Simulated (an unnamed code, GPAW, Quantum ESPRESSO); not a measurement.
# Bilayer T-SnS2: surface electronic structure, part 6 of 9

Aim: the bands that angle-resolved photoemission would see on bilayer T-SnS2, and the vacuum level.

unnamed code, Quantum ESPRESSO 7.5 and GPAW 26.7.0; DFT, PBEsol, plane-wave PAW, default files, scalar-relativistic (the session's first sound run).

So far, gap on the k-mesh (eV): 1.36 in steps 3, 4, 5 and 6.

### Step 9. Quantum ESPRESSO: bands

Level of this step: DFT, PBEsol, plane waves, ultrasoft GBRV pseudopotentials, scalar-relativistic (Quantum ESPRESSO).

The bands are solved at chosen points on the fixed potential, and their plane-wave coefficients give each state's share by layer.

bands.in

```
&control
  calculation = 'bands'
  prefix = 'pes'
  outdir = './tmp'
  pseudo_dir = './pp'
  verbosity = 'high'
/
&system
  ibrav = 0
  nat = 6
  ntyp = 2
  ecutwfc = 40.0
  ecutrho = 200.0
  occupations = 'smearing'
  nbnd = 35
  smearing = 'fd'
  degauss = 0.00147
/
&electrons
  conv_thr = 3.6e-08
  mixing_beta = 0.3
  electron_maxstep = 120
  mixing_mode = 'local-TF'
  diago_full_acc = .true.
/
ATOMIC_SPECIES
S 32.0600 s_pbesol_v1.4.uspp.F.UPF
Sn 118.7100 sn_pbesol_v1.4.uspp.F.UPF
CELL_PARAMETERS angstrom
 3.623381732 0.000000000 -0.000000000
 -1.811690866 3.137940628 -0.000000000
 -0.000000000 -0.000000000 24.091538592
ATOMIC_POSITIONS crystal
S 0.333333333 0.666666667 0.677964023
Sn 0.666666667 0.333333333 0.616725899
S -0.000000000 0.000000000 0.555402429
S 0.666666667 0.333333333 0.444594232
Sn 0.333333333 0.666666667 0.383327417
S 0.000000000 -0.000000000 0.322000449
K_POINTS crystal
48
 0.33333333 0.33333333 0.00000000 1
 0.31666667 0.31666667 0.00000000 1
 0.30000000 0.30000000 0.00000000 1
 0.28333333 0.28333333 0.00000000 1
 0.26666667 0.26666667 0.00000000 1
 0.25000000 0.25000000 0.00000000 1
 ! [... 40 more points ...]
 0.36666667 0.26666667 0.00000000 1
 0.35000000 0.30000000 0.00000000 1
```

Run with:

```
$ OMP_NUM_THREADS=1 mpirun -n 4 pw.x -nk 4 -in bands.in > bands.out
```

Output:

```text
[banner, memory and clock lines left out]
Program PWSCF v.7.5 starts

          URL

     Atomic positions and unit cell read from directory:
     ./tmp/pes.save/

     Message from routine setup:
     using ibrav=0 with symmetry is DISCOURAGED, use correct ibrav instead

     G-vector sticks info

     bravais-lattice index     =            0
     lattice parameter (alat)  =       6.8472  a.u.
     unit-cell volume          =    1848.5021 (a.u.)^3
     number of atoms/cell      =            6
     number of atomic types    =            2
     number of electrons       =        52.00
     number of Kohn-Sham states=           35
     kinetic-energy cutoff     =      40.0000  Ry
     charge density cutoff     =     200.0000  Ry
     Exchange-correlation= SLA  PW   PSX  PSC
                           (   1   4  10   8   0   0   0)

     celldm(1)=   6.847199  celldm(2)=   0.000000  celldm(3)=   0.000000
     celldm(4)=   0.000000  celldm(5)=   0.000000  celldm(6)=   0.000000

     crystal axes: (cart. coord. in units of alat)
               a(1) = (   1.000000   0.000000  -0.000000 )
               a(2) = (  -0.500000   0.866025  -0.000000 )
               a(3) = (  -0.000000  -0.000000   6.648910 )

     reciprocal axes: (cart. coord. in units 2 pi/alat)
               b(1) = (  1.000000  0.577350  0.000000 )
               b(2) = (  0.000000  1.154701  0.000000 )
               b(3) = (  0.000000  0.000000  0.150401 )

     PseudoPot. # 1 for S  read from file:
     ./pp/s_pbesol_v1.4.uspp.F.UPF
     Pseudo is Ultrasoft + core correction, Zval =  6.0
     Generated by new atomic code, or converted to UPF format
     Using radial grid of  907 points,  6 beta functions with:
                l(1) =   0
                l(2) =   0
                l(3) =   1
                l(4) =   1
                l(5) =   2
                l(6) =   2
     Q(r) pseudized with  8 coefficients,  rinner =    1.300   1.300   1.300
                                                       1.300   1.300

     PseudoPot. # 2 for Sn read from file:
     ./pp/sn_pbesol_v1.4.uspp.F.UPF
     Pseudo is Ultrasoft + core correction, Zval = 14.0
     Generated by new atomic code, or converted to UPF format
     Using radial grid of  891 points,  6 beta functions with:
                l(1) =   0
                l(2) =   0
                l(3) =   1
                l(4) =   1
                l(5) =   2
                l(6) =   2
     Q(r) pseudized with  8 coefficients,  rinner =    1.350   1.350   1.350
                                                       1.350   1.350

     atomic species   valence    mass     pseudopotential
     S                 6.00    32.06000     S ( 1.00)
     Sn               14.00   118.71000     Sn( 1.00)

      6 Sym. Ops. (no inversion) found

                                    s                        frac. trans.

      isym =  1     identity

 cryst.   s( 1) = (     1          0          0      )
                  (     0          1          0      )
                  (     0          0          1      )

 cart.    s( 1) = (  1.0000000 -0.0000000  0.0000000 )
                  (  0.0000000  1.0000000  0.0000000 )
                  (  0.0000000  0.0000000  1.0000000 )

      isym =  2     120 deg rotation - cryst. axis [0,0,1]

 cryst.   s( 2) = (     0          1          0      )
                  (    -1         -1          0      )
                  (     0          0          1      )

 cart.    s( 2) = ( -0.5000000 -0.8660254  0.0000000 )
                  (  0.8660254 -0.5000000  0.0000000 )
                  (  0.0000000  0.0000000  1.0000000 )

      isym =  3     120 deg rotation - cryst. axis [0,0,-1]

 cryst.   s( 3) = (    -1         -1          0      )
                  (     1          0          0      )
                  (     0          0          1      )

 cart.    s( 3) = ( -0.5000000  0.8660254  0.0000000 )
                  ( -0.8660254 -0.5000000  0.0000000 )
                  (  0.0000000  0.0000000  1.0000000 )

      isym =  4     inv. 180 deg rotation - cart. axis [1,0,0]

 cryst.   s( 4) = (    -1          0          0      )
                  (     1          1          0      )
                  (     0          0          1      )

 cart.    s( 4) = ( -1.0000000  0.0000000  0.0000000 )
                  (  0.0000000  1.0000000  0.0000000 )
                  (  0.0000000  0.0000000  1.0000000 )

      isym =  5     inv. 180 deg rotation - cryst. axis [0,1,0]

 cryst.   s( 5) = (     1          1          0      )
                  (     0         -1          0      )
                  (     0          0          1      )

 cart.    s( 5) = (  0.5000000  0.8660254  0.0000000 )
                  (  0.8660254 -0.5000000  0.0000000 )
                  (  0.0000000  0.0000000  1.0000000 )

      isym =  6     inv. 180 deg rotation - cryst. axis [1,1,0]

 cryst.   s( 6) = (     0         -1          0      )
                  (    -1          0          0      )
                  (     0          0          1      )

 cart.    s( 6) = (  0.5000000 -0.8660254  0.0000000 )
                  ( -0.8660254 -0.5000000  0.0000000 )
                  (  0.0000000  0.0000000  1.0000000 )

   Cartesian axes

     site n.     atom                  positions (alat units)
         1        S      tau(   1) = (  -0.0000000   0.5773503   4.5077217  )
         2        Sn     tau(   2) = (   0.5000000   0.2886751   4.1005549  )
         3        S      tau(   3) = (  -0.0000000   0.0000000   3.6928207  )
         4        S      tau(   4) = (   0.5000000   0.2886751   2.9560670  )
         5        Sn     tau(   5) = (  -0.0000000   0.5773503   2.5487094  )
         6        S      tau(   6) = (   0.0000000   0.0000000   2.1409520  )

   Crystallographic axes

     site n.     atom                  positions (cryst. coord.)
         1        S      tau(   1) = (  0.3333333  0.6666667  0.6779640  )
         2        Sn     tau(   2) = (  0.6666667  0.3333333  0.6167259  )
         3        S      tau(   3) = (  0.0000000  0.0000000  0.5554024  )
         4        S      tau(   4) = (  0.6666667  0.3333333  0.4445942  )
         5        Sn     tau(   5) = (  0.3333333  0.6666667  0.3833274  )
         6        S      tau(   6) = (  0.0000000  0.0000000  0.3220004  )

     number of k points=    48  Fermi-Dirac smearing, width (Ry)=  0.0015
                       cart. coord. in units 2pi/alat
        k(    1) = (   0.3333333   0.5773503   0.0000000), wk =   0.0416667
        k(    2) = (   0.3166667   0.5484828   0.0000000), wk =   0.0416667
        k(    3) = (   0.3000000   0.5196152   0.0000000), wk =   0.0416667
        k(    4) = (   0.2833333   0.4907477   0.0000000), wk =   0.0416667
[...]
k(    8) = (   0.2166667   0.3752777   0.0000000), wk =   0.0416667
        k(    9) = (   0.2000000   0.3464102   0.0000000), wk =   0.0416667
        k(   10) = (   0.1833333   0.3175426   0.0000000), wk =   0.0416667
        k(   11) = (   0.1666667   0.2886751   0.0000000), wk =   0.0416667
        k(   12) = (   0.1500000   0.2598076   0.0000000), wk =   0.0416667
        k(   13) = (   0.1333333   0.2309401   0.0000000), wk =   0.0416667
        k(   14) = (   0.1166667   0.2020726   0.0000000), wk =   0.0416667
        k(   15) = (   0.1000000   0.1732051   0.0000000), wk =   0.0416667
        k(   16) = (   0.0833333   0.1443376   0.0000000), wk =   0.0416667
[...]
cryst. coord.
[...]
k(   41) = (   0.4666667   0.0666667   0.0000000), wk =   0.0416667
        k(   42) = (   0.4500000   0.1000000   0.0000000), wk =   0.0416667
        k(   43) = (   0.4333333   0.1333333   0.0000000), wk =   0.0416667
        k(   44) = (   0.4166667   0.1666667   0.0000000), wk =   0.0416667
        k(   45) = (   0.4000000   0.2000000   0.0000000), wk =   0.0416667
        k(   46) = (   0.3833333   0.2333333   0.0000000), wk =   0.0416667
        k(   47) = (   0.3666667   0.2666667   0.0000000), wk =   0.0416667
        k(   48) = (   0.3500000   0.3000000   0.0000000), wk =   0.0416667

     Dense  grid:    88477 G-vectors     FFT dimensions: (  32,  32, 216)

     Smooth grid:    63297 G-vectors     FFT dimensions: (  27,  27, 192)

     The potential is recalculated from file :
     ./tmp/pes.save/charge-density

     negative rho (up, down):  5.174E-05 0.000E+00
     Starting wfcs are   34 randomized atomic wfcs +    1 random wfcs

     Band Structure Calculation
     Davidson diagonalization with overlap

     Computing kpt #:     1  of    12 on this pool

     Computing kpt #:     2  of    12 on this pool

     Computing kpt #:     3  of    12 on this pool

     Computing kpt #:     4  of    12 on this pool

     Computing kpt #:     5  of    12 on this pool

     Computing kpt #:     6  of    12 on this pool

     Computing kpt #:     7  of    12 on this pool

     Computing kpt #:     8  of    12 on this pool
     c_bands:  1 eigenvalues not converged

     Computing kpt #:     9  of    12 on this pool

     Computing kpt #:    10  of    12 on this pool

     Computing kpt #:    11  of    12 on this pool

     Computing kpt #:    12  of    12 on this pool
     c_bands:  1 eigenvalues not converged

     ethr =  6.92E-11,  avg # of iterations = 85.7

     End of band structure calculation

          k = 0.3333 0.5774 0.0000 (  7893 PWs)   bands (ev):

   -21.0319 -21.0317 -20.9962 -20.9956 -20.9311 -20.9310 -20.9022 -20.8955
   -20.8954 -20.8659 -11.4782 -11.4491 -11.4161 -11.3823  -7.3730  -7.3346
    -4.2494  -4.1122  -4.0831  -3.8299  -3.5550  -3.5512  -1.3983  -1.0575
    -1.0398  -0.6212   2.3800   2.4751   5.4187   5.7058   5.7884   6.3711
     7.3610   7.4250   8.2038

          k = 0.3167 0.5485 0.0000 (  7915 PWs)   bands (ev):

   -21.0394 -21.0241 -21.0035 -20.9881 -20.9358 -20.9269 -20.9017 -20.9002
   -20.8913 -20.8654 -11.5480 -11.4995 -11.3731 -11.3425  -7.3597  -7.3182
    -4.2978  -4.1416  -4.0099  -3.8799  -3.5502  -3.4176  -1.4362  -1.0523
    -1.0128  -0.6175   2.3761   2.4771   5.3963   5.6778   5.8371   6.3608
     7.3117   7.3833   8.1206

          k = 0.3000 0.5196 0.0000 (  7915 PWs)   bands (ev):

   -21.0460 -21.0168 -21.0101 -20.9808 -20.9402 -20.9247 -20.9045 -20.9002
   -20.8890 -20.8640 -11.6688 -11.6003 -11.3251 -11.2860  -7.3161  -7.2648
    -4.3981  -4.1227  -3.9709  -3.9067  -3.4076  -3.2417  -1.5276  -1.0532
    -0.9396  -0.6049   2.3666   2.4903   5.3245   5.6747   5.9046   6.3371
     7.1921   7.2815   7.9886

          k = 0.2833 0.4907 0.0000 (  7925 PWs)   bands (ev):

   -21.0513 -21.0154 -21.0102 -20.9742 -20.9440 -20.9242 -20.9083 -20.8981
   -20.8885 -20.8620 -11.8166 -11.7296 -11.2965 -11.2375  -7.2376  -7.1731
    -4.4724  -4.1682  -3.9122  -3.8239  -3.2189  -3.0452  -1.6286  -1.0832
    -0.8364  -0.5844   2.3588   2.5154   5.2393   5.6761   5.9707   6.3119
     7.0404   7.1480   7.8587

          k = 0.2667 0.4619 0.0000 (  7905 PWs)   bands (ev):

[...]
6.8810   7.0019   7.7361

          k = 0.2500 0.4330 0.0000 (  7907 PWs)   bands (ev):

[...]
6.7265   6.8547   7.5834

          k = 0.2333 0.4041 0.0000 (  7903 PWs)   bands (ev):

[...]
6.5852   6.7122   7.3764

          k = 0.2167 0.3753 0.0000 (  7911 PWs)   bands (ev):

[...]
6.4677   6.5824   7.1851

          k = 0.2000 0.3464 0.0000 (  7915 PWs)   bands (ev):

[...]
6.3603   6.4999   7.0415

          k = 0.1833 0.3175 0.0000 (  7891 PWs)   bands (ev):

[...]
6.2310   6.4737   6.9620

          k = 0.1667 0.2887 0.0000 (  7885 PWs)   bands (ev):

[...]
6.1151   6.4499   6.9461

          k = 0.1500 0.2598 0.0000 (  7867 PWs)   bands (ev):

[...]
6.0454   6.3963   6.9755

          k = 0.1333 0.2309 0.0000 (  7873 PWs)   bands (ev):

[...]
6.0157   6.2933   6.9132

          k = 0.1167 0.2021 0.0000 (  7841 PWs)   bands (ev):

[...]
5.9768   6.1388   6.7409

          k = 0.1000 0.1732 0.0000 (  7837 PWs)   bands (ev):

[...]
5.8704   5.9578   6.5649

          k = 0.0833 0.1443 0.0000 (  7849 PWs)   bands (ev):

[...]
5.6827   5.7800   6.4142

[...]
k = 0.4667 0.3464 0.0000 (  7936 PWs)   bands (ev):

[...]
6.1465   6.2950   6.5197

          k = 0.4500 0.3753 0.0000 (  7900 PWs)   bands (ev):

[...]
6.1560   6.3967   6.5016

          k = 0.4333 0.4041 0.0000 (  7897 PWs)   bands (ev):

[...]
6.0961   6.4972   6.6251

          k = 0.4167 0.4330 0.0000 (  7909 PWs)   bands (ev):

[...]
6.1372   6.5947   6.8667

          k = 0.4000 0.4619 0.0000 (  7909 PWs)   bands (ev):

[...]
6.4157   6.7542   7.1080

          k = 0.3833 0.4907 0.0000 (  7917 PWs)   bands (ev):

[...]
6.7789   6.9908   7.3490

          k = 0.3667 0.5196 0.0000 (  7915 PWs)   bands (ev):

   -21.0485 -21.0148 -21.0126 -20.9788 -20.9428 -20.9208 -20.9071 -20.9010
   -20.8852 -20.8647 -11.6184 -11.5624 -11.3528 -11.3154  -7.3324  -7.2914
    -4.3474  -4.2752  -3.9646  -3.8078  -3.4773  -3.1856  -1.4627  -1.1184
    -0.9161  -0.6118   2.3613   2.4420   5.4062   5.5910   5.8930   6.3267
     7.0993   7.2220   7.6699

          k = 0.3500 0.5485 0.0000 (  7909 PWs)   bands (ev):

   -21.0400 -21.0235 -21.0041 -20.9875 -20.9366 -20.9260 -20.9018 -20.9009
   -20.8904 -20.8655 -11.5360 -11.4923 -11.3806 -11.3502  -7.3616  -7.3218
    -4.2672  -4.1995  -4.0109  -3.8346  -3.5931  -3.3927  -1.4241  -1.0835
    -0.9907  -0.6186   2.3761   2.4704   5.4113   5.6564   5.8422   6.3593
     7.2990   7.3746   8.0277

     XML data file, pseudopotentials, collected wavefunctions

```

Hardware: 4 MPI ranks of Intel Xeon Platinum 8488C (Sapphire Rapids), shared host.

A(k,E), total over k along the path and E. Zero: valence-band maximum.

Values in eV⁻¹, 12 rows by 16 columns, each cell a mean:
```
2.34 2.16 2.41 3.35 2.88 2.72 3.00 2.91 3.05 2.39 1.87 2.17 2.43 2.61 2.78 2.36
0.21 0.32 0.38 0.50 1.68 2.10 1.15 1.55 1.83 1.56 1.56 1.61 1.63 1.27 0.27 0.20
0.22 0.25 0.37 0.65 1.07 1.36 2.05 1.72 0.95 0.34 0.17 0.18 0.20 0.15 0.16 0.21
1.50 1.47 1.37 1.13 0.77 0.93 1.21 1.10 0.99 1.46 1.22 0.50 0.30 0.89 1.52 1.50
0.14 0.14 0.14 0.15 0.17 0.21 0.29 0.25 0.20 0.21 0.59 1.31 1.49 0.90 0.19 0.14
0.50 0.70 1.00 1.06 1.44 2.49 3.44 2.90 2.24 2.02 1.66 1.28 1.14 0.81 0.60 0.49
2.71 2.21 2.06 3.12 3.56 4.27 4.23 4.54 3.75 2.02 1.89 2.23 2.37 2.62 2.67 2.74
0.42 1.25 2.10 1.53 2.62 1.67 0.79 1.02 2.15 2.85 2.86 2.68 2.72 1.89 0.89 0.40
2.41 2.42 2.00 2.57 0.95 0.16 0.12 0.13 0.45 1.49 0.95 0.82 0.78 1.64 2.52 2.46
2.54 2.00 1.47 0.43 0.24 0.45 0.58 0.53 0.32 0.35 1.30 1.53 1.35 1.47 1.87 2.49
0.17 0.19 0.31 1.29 1.47 1.23 1.08 1.13 1.38 1.48 0.65 0.29 0.46 0.36 0.22 0.18
0.60 1.29 1.44 0.43 0.13 0.11 0.11 0.11 0.11 0.20 1.10 1.48 1.23 1.15 0.91 0.57
```
Columns: k along the path (Å⁻¹) from 0 to 2.74; rows upwards: E (eV) from -7 to 6.28.

Peaks of A(k,E) at the labelled points: for each region the eleven nearest the zero at most, each over 6 % of that point's highest, and the highest may be left out; weight and spread sum the levels within three half widths or 0.3 eV, so near peaks share levels. Peaks of the spectral function, the first 40 of 86 rows:

```csv
point,weight on,E (eV),A (1/eV),weight near the peak,rms spread of levels (eV)
K,total,-3.92,6.109,4,0.151
K,total,-3.66,4.393,6,0.273
K,total,-3.38,5.184,3,0.131
K,total,-1.2,2.949,3,0.165
K,total,-0.86,4.837,4,0.276
K,total,-0.44,2.715,3,0.202
K,total,2.62,3.892,2,0.048
K,total,5.64,2.995,3,0.158
K,total,5.92,4.446,3,0.158
K,top,-3.92,1.874,1.354,0.163
K,top,-3.66,1.527,1.867,0.264
K,top,-3.38,1.434,0.925,0.138
K,top,-1.2,0.907,0.994,0.165
K,top,-0.86,1.634,1.224,0.254
K,top,-0.46,0.699,0.922,0.182
K,top,2.66,1.332,0.626,0.016
K,top,5.62,1.263,1.059,0.145
K,top,5.88,1.52,1.059,0.145
K,middle,-3.92,2.358,1.485,0.143
K,middle,-3.38,1.964,1.067,0.123
K,middle,-1.18,1.105,1.154,0.162
K,middle,-0.86,1.902,1.572,0.276
K,middle,-0.44,1.114,1.206,0.204
K,middle,2.62,1.445,0.744,0.048
K,middle,5.64,0.894,0.904,0.154
K,middle,5.92,1.367,0.904,0.154
Γ,total,-5.54,2.22,1,0
Γ,total,-4.78,2.226,1,0
Γ,total,-1.58,2.46,1,0
Γ,total,-0.52,9.37,9,0.205
Γ,total,-0.2,9.309,9,0.205
Γ,total,2.26,2.332,1,0
Γ,total,3.02,2.475,1,0
Γ,total,3.72,3.885,2,0.06
Γ,total,5.36,7.643,4,0.054
Γ,total,6.24,2.392,1,0
Γ,top,-5.54,0.716,0.322,0
Γ,top,-4.78,0.773,0.349,0
Γ,top,-1.58,0.777,0.319,0
Γ,top,-0.5,2.643,2.629,0.192
```

Levels are drawn here with a half width of 0.15 eV, so heights of A(k,E) don't compare between steps with other widths.

(Part 6 of 9 ends here.)

[Logs are printed without paths, hosts, clocks, repeated set-up lines and the standing remarks that a program may print on its own settings, such as how far it seeks lower states.]

[Hosts, paths, dates, database ids (printed as entryN), source tags and the programs' standing remarks are cut or masked in the printed files.]

[Maps of the electrostatic potential energy from the unnamed code leave out the sawtooth potential of an applied field or a dipole correction, so their vacuum need not be flat; work functions include it.]
